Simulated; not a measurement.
Wanted: a low index with the onset over 4 eV, as computed with an electronic-structure code, PBE, independent particles, with spin-orbit coupling.

Problem. Which candidate fits best?
A. BaO (Fm-3m)
B. Be2C (Fm-3m)
C. TlCl (Pm-3m)
D. GaN (P6_3mc)
E. CaSe (Fm-3m)

Solution. B. Be2C: onset 4.13 eV, n(1550 nm) = 2.71, ε∞ 7.25; TlCl: onset 1.91 eV, n(1550 nm) = 2.51, ε∞ 6.15; CaSe: onset 2.85 eV, n(1550 nm) = 2.51, ε∞ 6.15; BaO: onset 2.22 eV, n(1550 nm) = 2.11, ε∞ 4.40; GaN: onset 1.99 eV, n(1550 nm) = 2.44, ε∞ 5.88/6.00. Onset means α over 10⁴ cm⁻¹ along the first axis, or the direct gap if that lies higher, at a semilocal gap, which is as a rule too small; an indirect gap lets a real crystal absorb weakly lower down.

Measured cost of this study's runs, whether or not they are used above (cutoff 420 eV), on shared hosts:

| run | level | formula | atoms | k-mesh | dense mesh | hardware | wall time |
| --- | --- | --- | --- | --- | --- | --- | --- |
| SCF and bands | PBE | TlCl | 2 | 6×6×6 | – | 4 threads of Intel Xeon Platinum 8488C (Sapphire Rapids) | 1.7 s |
| SCF and optical response | PBE, spin-orbit | TlCl | 2 | 6×6×6 | 8×8×8 | 4 threads of Intel Xeon Platinum 8488C (Sapphire Rapids) | 33 s |
| SCF and bands | PBE | CaSe | 2 | 7×7×7 | – | 4 threads of AMD EPYC 9R45 (Zen 5) | 5 s |
| SCF and optical response | PBE, spin-orbit | CaSe | 2 | 7×7×7 | 8×8×8 | 4 threads of AMD EPYC 9R45 (Zen 5) | 14 s |
| SCF and bands | PBE | BaO | 2 | 7×7×7 | – | 4 threads of Intel Xeon Platinum 8375C at 2.90GHz (Ice Lake) | 2.7 s |
| SCF and optical response | PBE, spin-orbit | BaO | 2 | 7×7×7 | 8×8×8 | 4 threads of Intel Xeon Platinum 8375C at 2.90GHz (Ice Lake) | 16 s |
| SCF and bands | PBE | GaN | 4 | 8×8×5 | – | 4 threads of Intel Xeon Platinum 8488C (Sapphire Rapids) | 1.2 s |
| SCF and optical response | PBE, spin-orbit | GaN | 4 | 8×8×5 | 9×9×5 | 4 threads of Intel Xeon Platinum 8488C (Sapphire Rapids) | 3 min |
| SCF and bands | PBE | Be2C | 3 | 9×9×9 | – | 2 threads of Arm Neoverse V1 | 0.82 s |
| SCF and optical response | PBE, spin-orbit | Be2C | 3 | 9×9×9 | 12×12×12 | 2 threads of Arm Neoverse V1 | 26 s |
